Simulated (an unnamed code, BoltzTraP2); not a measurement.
# Band extrema and thermoelectric coefficients of SrO, part 3 of 3

Wanted: the gap, valleys, effective masses and constant-relaxation-time transport of SrO.

unnamed code; DFT LDA, scalar-relativistic, plane waves, PAW.

So far, hole density-of-states mass at 300 K (m_e): step 7 (Boltzmann transport at constant relaxation time) 1.2.

## (8) BoltzTraP2

BoltzTraP2 reads the same dense bands, as an independent check.

This step: DFT LDA, scalar-relativistic, plane waves, PAW; rigid bands, constant relaxation time (BoltzTraP2 26.3.1).

Command:

```bash
$ btp2 -vv -n 2 interpolate -m 3 -e -0.12 -E 0.12 boltztrap.boltztrap
$ btp2 -vv -n 2 integrate interpolation.bt2 200:900:200
```

Numbers of over 12 decimals in the logs are rounded to 6 here.

Log:

```text
[... loader messages cut ...]
INFO    │ successfully loaded a VASP calculation
INFO    │ Fermi energy: 0.378985
INFO    │ Number of independent second-order linear response tensors: 2
INFO    │ Nvalence (before BANDANA) = 32.0
INFO    │ BANDANA output
INFO    │ 10 0.216471 0.267708 True
INFO    │ 11 0.238311 0.284471 True
INFO    │ 12 0.263953 0.286997 True
INFO    │ 13 0.269781 0.292309 True
INFO    │ 14 0.271325 0.305413 True
INFO    │ 15 0.285657 0.325008 True
INFO    │ 16 0.432963 0.511105 True
INFO    │ 17 0.476957 0.539157 True
INFO    │ Nvalence (after BANDANA chops off low and high lying bands) = 12.0
INFO    │ there are 366 irreducible k points in the input
INFO    │ 1098 irreducible k points have been requested
INFO    │ 24 unique rotations
INFO    │ 26352 total k points in the sphere
INFO    │ 1342 irreducible k points have been generated
INFO    │ the interpolation took 0.378 s
INFO    │ about to save the results to <dir>
INFO    │ saving the results took 0.0585 s
INFO    │ successfully loaded a BT2 calculation
INFO    │ Fermi energy: 0.378985
INFO    │ sucessfully loaded interpolation.bt2
INFO    │ rebuilding the bands took 0.343 s
INFO    │ computing the DOS took 0.236 s
INFO    │ smoothing the DOS took 0.000794 s
INFO    │ Temperatures: [200. 400. 600. 800.]
INFO    │ Fermi level from DFT: 0.378985
INFO    │ Refined Fermi level: 0.378909
INFO    │ Intrinsic chemical potential for each T: [0.37890895 0.37890895 0.37890895 0.37890895]
INFO    │ Chemical potentials: [0.23974458 0.24006123 0.24037787 0.24069451 0.24101115 0.2413278
INFO    │  ...
INFO    │ computing the FD moments took 0.362 s
INFO    │ trace output file: interpolation.trace
INFO    │ conductivity/seebeck output file: interpolation.condtens
INFO    │ Hall coefficient output file: interpolation.halltens
INFO    │ JSON output file: interpolation.btj
```

Run time: 4.9 s. Hardware: 2 threads of Arm Neoverse V2, shared host; peak memory 0.48 GiB; 5.3 s of CPU time.

Resolved: 1.6 or more steps of the interpolation mesh to the thermal or Fermi wavevector, and some 400 points in the thermal shell; interpolated between the rows of .condtens and .halltens to the stated doping; y agrees with x. Transport, by row, the first 40 of 48 rows:

| T (K) | doping (cm^-3, + holes) | mu - E_VBM (eV) | S x (uV/K) | S z (uV/K) | sigma/tau x (1/(Ω m s)) | sigma/tau z (1/(Ω m s)) | kappa_e/tau x (W/(m K s)) | kappa_e/tau z (W/(m K s)) | R_H xyz, B along z (cm³/C) | resolved by the mesh |
| --- | --- | --- | --- | --- | --- | --- | --- | --- | --- | --- |
| 200 | -1.00e21 | 3.147 | -33.5 | -32.4 | 2.97e19 | 4.91e19 | 1.47e14 | 2.10e14 | -0.00437 | no |
| 200 | -3.00e20 | 3.035 | -70.3 | -74.5 | 9.74e18 | 1.48e19 | 4.39e13 | 6.67e13 | -0.0151 | no |
| 200 | -1.00e20 | 2.981 | -124.6 | -123.5 | 3.37e18 | 5.27e18 | 1.42e13 | 2.15e13 | -0.0466 | no |
| 200 | -3.00e19 | 2.946 | -211.1 | -208.6 | 1.04e18 | 1.64e18 | 4.03e12 | 6.27e12 | -0.155 | no |
| 200 | -1.00e19 | 2.922 | -299.2 | -299.3 | 3.50e17 | 5.50e17 | 1.32e12 | 1.97e12 | -0.463 | no |
| 200 | -1.00e18 | 2.88 | -494.6 | -497.8 | 3.51e16 | 5.44e16 | 1.31e11 | 1.88e11 | -4.62 | no |
| 200 | 1.00e18 | 0.0485 | 448.9 | 476 | 1.20e16 | 7.60e16 | 4.58e10 | 2.57e11 | 6.28 | no |
| 200 | 1.00e19 | 0.0056 | 258.8 | 273.4 | 1.16e17 | 7.92e17 | 4.50e11 | 2.87e12 | 0.633 | no |
| 200 | 3.00e19 | -0.0198 | 178.3 | 180.8 | 3.37e17 | 2.38e18 | 1.29e12 | 1.00e13 | 0.211 | no |
| 200 | 1.00e20 | -0.0596 | 97 | 118.1 | 1.04e18 | 7.48e18 | 4.10e12 | 3.18e13 | 0.062 | no |
| 200 | 3.00e20 | -0.1175 | 50.1 | 57.2 | 2.38e18 | 1.92e19 | 1.07e13 | 1.07e14 | 0.0211 | no |
| 200 | 1.00e21 | -0.2087 | 37.8 | 36.8 | 4.81e18 | 5.89e19 | 2.62e13 | 3.11e14 | 0.00385 | yes |
| 400 | -1.00e21 | 3.142 | -66.8 | -70.2 | 2.97e19 | 4.66e19 | 2.68e14 | 4.25e14 | -0.0043 | yes |
| 400 | -3.00e20 | 3.025 | -129.4 | -129.8 | 9.54e18 | 1.46e19 | 7.95e13 | 1.25e14 | -0.015 | no |
| 400 | -1.00e20 | 2.96 | -204.8 | -203.7 | 3.27e18 | 5.04e18 | 2.59e13 | 4.06e13 | -0.0459 | yes |
| 400 | -3.00e19 | 2.908 | -300.5 | -299.1 | 9.94e17 | 1.54e18 | 7.63e12 | 1.19e13 | -0.153 | yes |
| 400 | -1.00e19 | 2.868 | -392.7 | -391.4 | 3.33e17 | 5.16e17 | 2.53e12 | 3.94e12 | -0.461 | yes |
| 400 | -1.00e18 | 2.787 | -590 | -588.7 | 3.34e16 | 5.17e16 | 2.51e11 | 3.91e11 | -4.61 | yes |
| 400 | 1.00e18 | 0.1381 | 551.2 | 576 | 9.66e15 | 7.27e16 | 6.87e10 | 6.43e11 | 6.53 | yes |
| 400 | 1.00e19 | 0.057 | 354.9 | 379.3 | 9.55e16 | 7.25e17 | 6.86e11 | 6.50e12 | 0.653 | yes |
| 400 | 3.00e19 | 0.0155 | 264.4 | 288.9 | 2.79e17 | 2.16e18 | 2.04e12 | 1.98e13 | 0.217 | yes |
| 400 | 1.00e20 | -0.0375 | 173.3 | 199.8 | 8.58e17 | 6.96e18 | 6.74e12 | 6.70e13 | 0.065 | no |
| 400 | 3.00e20 | -0.1009 | 110 | 140.4 | 2.11e18 | 1.93e19 | 1.94e13 | 2.04e14 | 0.0208 | yes |
| 400 | 1.00e21 | -0.1914 | 86.3 | 105.1 | 4.78e18 | 5.65e19 | 5.19e13 | 5.82e14 | 0.00307 | yes |
| 600 | -1.00e21 | 3.133 | -97.5 | -102.6 | 2.91e19 | 4.60e19 | 3.76e14 | 6.09e14 | -0.00432 | yes |
| 600 | -3.00e20 | 3.006 | -172.7 | -175.4 | 9.30e18 | 1.44e19 | 1.11e14 | 1.79e14 | -0.0148 | yes |
| 600 | -1.00e20 | 2.928 | -256.3 | -257.7 | 3.17e18 | 4.90e18 | 3.64e13 | 5.86e13 | -0.0451 | yes |
| 600 | -3.00e19 | 2.857 | -355.6 | -356.6 | 9.59e17 | 1.48e18 | 1.08e13 | 1.74e13 | -0.151 | yes |
| 600 | -1.00e19 | 2.798 | -448.9 | -449.8 | 3.21e17 | 4.96e17 | 3.60e12 | 5.79e12 | -0.454 | yes |
| 600 | -1.00e18 | 2.678 | -646.7 | -647.5 | 3.21e16 | 4.97e16 | 3.59e11 | 5.76e11 | -4.54 | yes |
| 600 | 1.00e18 | 0.2497 | 627.2 | 662.7 | 7.52e15 | 6.52e16 | 9.15e10 | 9.75e11 | 6.52 | yes |
| 600 | 1.00e19 | 0.1297 | 430.2 | 465.6 | 7.46e16 | 6.50e17 | 9.18e11 | 9.76e12 | 0.65 | yes |
| 600 | 3.00e19 | 0.0708 | 338.4 | 373.8 | 2.20e17 | 1.94e18 | 2.74e12 | 2.92e13 | 0.215 | yes |
| 600 | 1.00e20 | 0.0018 | 244 | 279.5 | 6.91e17 | 6.32e18 | 8.96e12 | 9.60e13 | 0.0627 | yes |
| 600 | 3.00e20 | -0.0709 | 172.9 | 207.2 | 1.80e18 | 1.80e19 | 2.53e13 | 2.73e14 | 0.0186 | yes |
| 600 | 1.00e21 | -0.1683 | 126.1 | 149.1 | 4.56e18 | 5.37e19 | 6.65e13 | 7.49e14 | 0.0022 | yes |
| 800 | -1.00e21 | 3.119 | -124.4 | -130.5 | 2.84e19 | 4.54e19 | 4.66e14 | 7.73e14 | -0.00434 | yes |
| 800 | -3.00e20 | 2.98 | -207.1 | -211.7 | 9.02e18 | 1.41e19 | 1.39e14 | 2.29e14 | -0.0148 | yes |
| 800 | -1.00e20 | 2.886 | -294.4 | -298.1 | 3.06e18 | 4.78e18 | 4.59e13 | 7.57e13 | -0.0447 | yes |
| 800 | -3.00e19 | 2.797 | -395.3 | -398.7 | 9.26e17 | 1.44e18 | 1.37e13 | 2.26e13 | -0.149 | yes |

Where its mesh resolves the carriers it lies within 1 µV/K of the own sums, in the mean over directions.

## (9) A request that does not fit, k-mesh 10×10×4

In this try the input is made faulty on purpose, to show what that does.

An input tried on the way.

This step: DFT LDA, scalar-relativistic, plane waves, PAW (unnamed code).

The input, input.yaml:

```yaml
crystal:
  lattice:
    - [3.4776753869, 0.0, 0.0]
    - [-1.7388376934, 3.0117552312, 0.0]
    - [0.0, 0.0, 6.0860107536]
  atoms:
    - { symbol: Sr, position: [0.3333333333, 0.6666666667, 0.25] }
    - { symbol: Sr, position: [0.6666666667, 0.3333333333, 0.75] }
    - { symbol: O, position: [0.0, 0.0, 0.0] }
    - { symbol: O, position: [0.0, 0.0, 0.5] }
kpoints:
  mp_grid: { grid: [10, 10, 4] }
hamiltonian:
  xc: lda
scf:
  occupations: { method: fixed }
output:
  forces: true
  stress: true
  eigenvalues: true
  boltztrap: { nscf_kmesh: [0, 12, 12] }
```

Command:

```bash
$ dft run input.yaml --threads 2 --pin off --max-ram 5120MiB --backend cpu --events-out ev --progress --plain --runs-dir out
```

Log:

```text
Error: YAML parse error: error: line 21 column 29: invalid value: integer `0`, expected a nonzero u8
  --> <input>:21:29
   |
19 |   stress: true
20 |   eigenvalues: true
21 |   boltztrap: { nscf_kmesh: [0, 12, 12] }
   |                             ^ invalid value: integer `0`, expected a nonzero u8
```

Elapsed: 0.02 s, on 2 threads; peak memory 0.022 GiB.

The program refused the input before any cycle.

The program's message: “Error: YAML parse error: error: line 21 column 29: invalid value: integer `0`, expected a nonzero u8
  --> <input>:21:29
   |
19 |   stress: true
20 |   eigenvalues: true
21 |   boltztrap: { nscf_kmes …”

The fault put into the input: a mesh division of zero.

## (10) Another input tried

In this try the input is made faulty on purpose, to show what that does.

Changes to input.yaml since step 9:

```diff
@@ -20,2 +20,4 @@
   eigenvalues: true
-  boltztrap: { nscf_kmesh: [0, 12, 12] }
+phonons:
+  supercell: [2, 2, 2]
+  carrier_mobility: { mesh: [33, 33, 33] }
```

Log:

```text
Error: invalid value for `phonons.carrier_mobility.mesh`: [33, 33, 33] has a division that is odd or under 6; the run checks its convergence on every second point of the mesh, which must leave 3 or more along each axis but a sheet's normal: use [34, 34, 34]
```

Wall time 0.09 s (2 threads); peak memory 0.093 GiB.

The program refused the input before any cycle.

The program's message: “Error: invalid value for `phonons.carrier_mobility.mesh`: [33, 33, 33] has a division that is odd or under 6; the run checks its convergence on every second point of the mesh, which must leave 3 or mo …”

The fault put into the input: an odd carrier mesh; the run halves it to check convergence, so it must be even.

## (11) Outcome

```
gap                                                      : 2.938 eV, indirect
valence-band maximum                                     : Γ
conduction-band minimum                                  : M
electron masses (mₑ)                                     : 0.51, 0.537, 1.54
electron valleys                                         : 3
hole masses (mₑ)                                         : 0.328, 1.99, 1.99
Seebeck coefficient at 300 K, n-type 1e19 cm⁻³ (x, y, z) : -354, -354, -353 µV/K
Seebeck coefficient at 300 K, p-type 1e19 cm⁻³ (x, y, z) : 313, 313, 327 µV/K
```

**Reading.** SrO has an indirect gap of 2.94 eV at this level, from Γ to M, with conductivity masses of 0.67 mₑ (from the curvature) for electrons and 0.74 mₑ for holes. The conduction valley is strongly anisotropic: its heaviest mass is 3.0 times its lightest. At 1e20 cm⁻³ and 300 K the power factor over τ is larger for electrons, by a factor of 1.6; equal relaxation times are assumed, which favours heavy bands. BoltzTraP2 and the finer own interpolation differ by 0 µV/K in the median over 12 shared points, 0 at most. Between 1e17 and 1e18 cm⁻³ the Seebeck coefficient of holes falls by 198 µV/K, the (k/e) ln 10 = 198 µV/K a decade of a non-degenerate gas. Semilocal functionals usually give gaps that are too small, and light masses that are too light along with them. Spin–orbit coupling is left out, which can shift and split bands of the heavier elements. Heavy hole masses rest on level differences of a few meV, which the changing plane-wave count disturbs at this cutoff; they can be off by a quarter.

[Launcher and loader lines and one remark on files are left out of these logs.]

[Logs are printed without paths, hosts, clocks, repeated set-up lines and the standing remarks that a program may print on its own settings, such as how far it seeks lower states.]

[Hosts, paths, dates, database ids (printed as entryN), source tags and the programs' standing remarks are cut or masked in the printed files.]
